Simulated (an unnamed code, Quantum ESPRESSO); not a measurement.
## Mode couplings of NbC (Fm-3m) in a second program

Aim: mode couplings and λ of NbC (Fm-3m) by double-delta sums in Quantum ESPRESSO.

Calculated with the unnamed code and Quantum ESPRESSO 7.5; DFT PBE, scalar-relativistic, plane waves, PAW, in the first sound run; inputs show where later runs differ.

Most raw output is cut from this account.

## Step 1: Set-up

It takes space group Fm-3m (No. 225, cubic). The conventional cell has a = 4.469 Å, b = 4.469 Å, c = 4.469 Å, α = 90.00°, β = 90.00°, γ = 90.00°. Nearest to Nb lie 6 C at 2.23 Å. Nearest to C lie 6 Nb at 2.23 Å. Farther neighbours are not listed.

## Step 2: Relaxing cell and atoms

The structure is brought to rest under this functional.

input.yaml reads:

```yaml
crystal:
  lattice:
    - [0.0, 2.23455, 2.23455]
    - [2.23455, 0.0, 2.23455]
    - [2.23455, 2.23455, 0.0]
  atoms:
    - { symbol: Nb, position: [0.0, 0.0, 0.0] }
    - { symbol: C, position: [0.5, 0.5, 0.5] }
kpoints:
  mp_grid: { grid: [12, 12, 12] }
hamiltonian:
  xc: pbe
scf:
  occupations: { method: gaussian, width: 0.1 }
output:
  forces: true
  stress: true
  eigenvalues: true
relax:
  adjacent_minimum: "off"
  f_tol: 0.005
  max_steps: 80
  cell: { stress_tol: 0.05 }
```

Launch:

```bash
$ dft run input.yaml --threads 4 --pin off --max-ram 8192MiB --backend cpu --events-out ev --progress --plain --runs-dir out
```

The job ended after 1.5 s (4 threads of Intel Xeon 6975P-C (Granite Rapids), shared host; peak memory 0.38 GiB).

Relaxation path:

```
step  energy less that of the first step (eV)  largest force component (eV/Å)  pressure (GPa)  volume (Å³)
   1                                   0.0000                          0.0000            3.35        22.32
   2                                  -0.0014                          0.0000           -1.61        22.68
   3                                  -0.0022                          0.0000           -0.03        22.56
   4                                  -0.0025                          0.0000           -0.01        22.56
```

The log counts 1 steps on a newly chosen plane-wave basis, not all of them marked here; energy and pressure can jump at such steps.

```
conventional cell, symmetrised  before  after  change
                         a (Å)   4.469  4.485  +0.4 %
                         b (Å)   4.469  4.485  +0.4 %
                         c (Å)   4.469  4.485  +0.4 %
              volume (Å³/atom)   11.16  11.28  +1.1 %
```

The relaxed structure:

```cif
data_structure
_symmetry_space_group_name_H-M 'P 1'
_symmetry_Int_Tables_number 1
_cell_length_a 3.1717
_cell_length_b 3.1717
_cell_length_c 3.1717
_cell_angle_alpha 60.000
_cell_angle_beta 60.000
_cell_angle_gamma 60.000
_cell_volume 22.56
loop_
_atom_site_label
_atom_site_type_symbol
_atom_site_fract_x
_atom_site_fract_y
_atom_site_fract_z
_atom_site_occupancy
Nb1 Nb 0.00000 0.00000 0.00000 1
C2 C 0.50000 0.50000 0.50000 1
```

This step gave:

- pressure: -0.009704 GPa
- volume per atom: 11.28 Å³
- metallic on mesh: yes
- gap on the k-mesh: 0 eV

The largest force is now zero by symmetry and the largest stress component 0.0097 GPa.

## Step 3: Ground state with pw.x

ph.x needs a tightly converged ground state on the same k mesh; the cell is that of the step before.

This step: DFT PBE, scalar-relativistic, plane waves, GBRV ultrasoft pseudopotentials (Quantum ESPRESSO 7.5).

pw.in reads:

```
 &control
    calculation='scf',
    prefix='x',
    outdir='./tmp',
    pseudo_dir='./pseudo',
    tprnfor=.true.,
    tstress=.true.,
 /
 &system
    ibrav=0,
    nat=2,
    ntyp=2,
    ecutwfc=52.0,
    ecutrho=416.0,
    occupations='smearing',
    smearing='fd',
    degauss=0.00734986,
    nbnd=18,
 /
 &electrons
    conv_thr=1.0d-11,
    mixing_beta=0.5,
 /
ATOMIC_SPECIES
 Nb     92.9064  Nb.upf
 C      12.0110  C.upf
CELL_PARAMETERS angstrom
     0.000000000    2.242718714    2.242718714
     2.242718714    0.000000000    2.242718714
     2.242718714    2.242718714    0.000000000
ATOMIC_POSITIONS crystal
 Nb     0.000000000   0.000000000   0.000000000
 C      0.500000000   0.500000000   0.500000000
K_POINTS automatic
 12 12 12 0 0 0
```

Launch:

```bash
$ OMP_NUM_THREADS=1 mpirun -n 4 pw.x -nk 4 -in pw.in > pw.x.log
```

Hardware: 4 MPI ranks.

This step gave:

```yaml
pressure: -0.3720 GPa
```

With these potentials, mesh and smearing the cell is at -0.37 GPa.

## Step 4: Phonons and couplings with ph.x: Fermi–Dirac smearing of 0.1 eV

ph.x gives each mode's frequency and linewidth; λ of a mode follows from Gaussian double-delta sums over the k mesh, here at four widths.

ph.in reads:

```
phonons and couplings
 &inputph
    prefix='x',
    outdir='./tmp',
    tr2_ph=1.0d-15,
    fildyn='x.dyn',
    fildvscf='dvscf',
    ldisp=.true.,
    nq1=3,
    nq2=3,
    nq3=3,
    electron_phonon='simple',
    el_ph_ngauss=0,
    el_ph_sigma=0.00734986,
    el_ph_nsigma=4,
    alpha_mix(1)=0.5,
    amass(1)=92.9064,
    amass(2)=12.011,
 /
```

Launch:

```bash
$ OMP_NUM_THREADS=1 mpirun -n 4 ph.x -nk 4 -in ph.in > ph.x.log
```

Numbers from this step:

```
highest frequency, solved or plainly interpolated : 620.3 cm⁻¹
omega log against width                           : 25.47, 25.89, 26.12, 26.46 meV, at widths 0.1 to 0.4 eV
```

As ph.x prints them, no sum rule imposed; at the zone centre the sum is no linewidth. Double-delta sums:

```
q1      q2       q3  star  mode  omega (meV)  lambda_q, sigma 0.1 eV  lambda_q, sigma 0.2 eV  lambda_q, sigma 0.3 eV  lambda_q, sigma 0.4 eV  half width at sigma 0.2 (meV)
 0       0        0     1     1       0.3981                       0                       0                       0                       0                              0
 0       0        0     1     2       0.3981                       0                       0                       0                       0                              0
 0       0        0     1     3       0.3981                       0                       0                       0                       0                              0
 0       0        0     1     4        64.11                       0                  0.0025                  0.0157                  0.0286                        0.01675
 0       0        0     1     5        64.11                       0                  0.0025                  0.0157                  0.0286                        0.01675
 0       0        0     1     6        64.11                       0                  0.0025                  0.0157                  0.0286                        0.01675
 0       0   0.3333     8     1        17.32                  0.1972                  0.2823                  0.2453                  0.2072                         0.1355
 0       0   0.3333     8     2        17.32                  0.1972                  0.2823                  0.2453                  0.2072                         0.1355
 0       0   0.3333     8     3        28.26                  0.3065                  0.3209                   0.256                   0.206                         0.4101
 0       0   0.3333     8     4        69.26                  0.0835                  0.0991                  0.0818                  0.0684                         0.7606
 0       0   0.3333     8     5        69.26                  0.0835                  0.0991                  0.0818                  0.0684                         0.7606
 0       0   0.3333     8     6        76.91                  0.1166                  0.1021                  0.0755                  0.0584                         0.9664
 0  0.3333   0.3333     6     1        18.64                   5.139                   2.588                   1.586                   1.065                          1.439
 0  0.3333   0.3333     6     2         22.7                  0.0973                  0.0772                  0.0657                   0.062                        0.06361
 0  0.3333   0.3333     6     3         22.7                  0.0973                  0.0772                  0.0657                   0.062                        0.06361
 0  0.3333   0.3333     6     4         64.3                  0.2039                  0.1304                  0.0899                  0.0731                         0.8625
 0  0.3333   0.3333     6     5         64.3                  0.2039                  0.1304                  0.0899                  0.0731                         0.8625
 0  0.3333   0.3333     6     6        71.15                  0.6584                   0.332                  0.2087                  0.1459                          2.688
 0  0.3333  -0.3333    12     1        18.26                   1.183                  0.7967                  0.5451                   0.418                         0.4251
 0  0.3333  -0.3333    12     2        23.64                   1.351                  0.8488                  0.5877                  0.4588                          0.759
 0  0.3333  -0.3333    12     3         27.5                  0.0339                  0.0236                  0.0184                  0.0169                        0.02858
 0  0.3333  -0.3333    12     4        66.04                  0.1681                  0.1263                  0.0879                  0.0726                         0.8811
 0  0.3333  -0.3333    12     5        71.11                  0.1343                  0.1101                  0.0842                  0.0698                         0.8906
 0  0.3333  -0.3333    12     6        72.92                  0.3435                  0.1941                  0.1341                  0.1069                          1.651
```

Mean over the q mesh without its centre; few wavevectors enter, so none of the widths can be taken as converged. Coupling constant λ, lambda against Gaussian width:

```
Gaussian width (eV)  coupling constant λ, lambda
              0.100                         3.26
              0.200                         2.10
              0.300                         1.46
              0.400                         1.12
```

λ runs from 3.26 at 0.1 eV to 1.12 at 0.4 eV.

## Step 5: Deformation potentials: PseudoDojo files, cutoff 1115.67 eV, Fermi–Dirac smearing of 0.1 eV

The exported deformation potentials allow the same Gaussian double-delta sums that other programs print.

This step: DFT PBE, scalar-relativistic, plane waves, PseudoDojo norm-conserving pseudopotentials (unnamed code).

input.yaml reads:

```yaml
crystal:
  lattice:
    - [0.0, 2.2427187139, 2.2427187139]
    - [2.2427187139, 0.0, 2.2427187139]
    - [2.2427187139, 2.2427187139, 0.0]
  atoms:
    - { symbol: Nb, position: [0.0, 0.0, 0.0] }
    - { symbol: C, position: [0.5, 0.5, 0.5] }
kpoints:
  mp_grid: { grid: [8, 8, 8] }
hamiltonian:
  xc: pbe
  pseudopotentials: { kind: nc, accuracy: standard }
scf:
  occupations: { method: fermi_dirac, width: 0.1 }
  n_extra_bands: 14
output:
  eigenvalues: true
basis:
  ecutwfc: 1115.667
phonons:
  method: dfpt
  qmesh: [2, 2, 2]
  temperatures: { t_max: 1000, t_step: 50 }
  qpath:
    path:
      - [[0.0, 0.0, 0.0], [0.5, 0.0, 0.5], [0.625, 0.25, 0.625]]
      - [[0.375, 0.375, 0.75], [0.0, 0.0, 0.0], [0.5, 0.5, 0.5], [0.5, 0.25, 0.75], [0.5, 0.0, 0.5]]
    npoints: 10
  electron_phonon_deformation_potentials: { window_half_width: 2.5 }
```

Launch:

```bash
$ dft run input.yaml --threads 4 --pin off --max-ram 8192MiB --backend cpu --events-out ev --progress --plain --runs-dir out
```

The job ended after 12 s (4 threads; peak memory 1.8 GiB; 40 s of CPU time).

Numbers from this step:

* zero point energy: 0.1372 eV/cell
* share of imaginary modes in the plain interpolation between solved wavevectors: 0
* highest frequency, solved or plainly interpolated: 658.5 cm⁻¹
* Debye temperature (second moment): 787 K

Allen's double-delta sum on the run's k mesh, delta = exp(-(x/sigma)^2)/(sigma sqrt(pi)); at the zone centre the sum is no linewidth. Double-delta sums:

```
q1    q2    q3  star  mode  omega (meV)  lambda_q, sigma 0.05 eV  lambda_q, sigma 0.1 eV  lambda_q, sigma 0.2 eV  lambda_q, sigma 0.3 eV  lambda_q, sigma 0.4 eV  half width at sigma 0.2 (meV)  <D²> at sigma 0.2 ((eV/Å)²)  nesting at sigma 0.2 (1/eV²)
 0     0     0     1     1     -9.78e-7                        -                       -                       -                       -                       -                        4.69e-5                      6.00e-4                        0.6234
 0     0     0     1     2     -3.06e-7                        -                       -                       -                       -                       -                        4.69e-5                      6.00e-4                        0.6234
 0     0     0     1     3      6.27e-7                        -                       -                       -                       -                       -                        4.69e-5                      6.00e-4                        0.6234
 0     0     0     1     4        63.76                 1.19e-23                 1.60e-7                 0.01632                 0.05677                 0.06513                        0.07444                        0.954                        0.6234
 0     0     0     1     5        63.76                 1.19e-23                 1.60e-7                 0.01632                 0.05677                 0.06513                        0.07444                        0.954                        0.6234
 0     0     0     1     6        63.76                 1.19e-23                 1.60e-7                 0.01632                 0.05677                 0.06513                        0.07444                        0.954                        0.6234
 0     0  -0.5     4     1           14                   0.2222                  0.3171                  0.5657                  0.8873                  0.9685                         0.1244                        8.273                        0.1201
 0     0  -0.5     4     2           14                   0.2222                  0.3171                  0.5657                  0.8873                  0.9685                         0.1244                        8.273                        0.1201
 0     0  -0.5     4     3        24.52                   0.3374                  0.4569                  0.6281                   1.031                   1.165                         0.4235                        28.18                        0.1201
 0     0  -0.5     4     4        72.39                  0.03321                 0.04316                 0.03797                 0.04718                   0.051                         0.2232                        14.85                        0.1201
 0     0  -0.5     4     5        72.39                  0.03321                 0.04316                 0.03797                 0.04718                   0.051                         0.2232                        14.85                        0.1201
 0     0  -0.5     4     6        81.64                  8.00e-4                0.003228                 0.03618                 0.07768                 0.09348                         0.2705                        17.99                        0.1201
 0  -0.5  -0.5     3     1        24.35                  0.01206                  0.1165                  0.1161                  0.1225                  0.1233                         0.0772                        2.705                         0.228
 0  -0.5  -0.5     3     2        24.35                  0.01206                  0.1165                  0.1161                  0.1225                  0.1233                         0.0772                        2.705                         0.228
 0  -0.5  -0.5     3     3        28.33                  0.03457                  0.2261                  0.1506                  0.1067                 0.07854                         0.1356                        4.751                         0.228
 0  -0.5  -0.5     3     4        66.55                  0.01021                 0.08545                 0.07101                 0.05769                 0.06168                         0.3528                        12.36                         0.228
 0  -0.5  -0.5     3     5        66.55                  0.01021                 0.08545                 0.07101                 0.05769                 0.06168                         0.3528                        12.36                         0.228
 0  -0.5  -0.5     3     6        71.19                  0.02193                  0.1434                 0.08893                 0.05741                 0.04255                         0.5055                        17.71                         0.228
```

(Part 1 of 2 ends here.)

[Logs are printed without paths, hosts, clocks, repeated set-up lines and the standing remarks that a program may print on its own settings, such as how far it seeks lower states.]

[Hosts, paths, dates, database ids (printed as entryN), source tags and the programs' standing remarks are cut or masked in the printed files.]
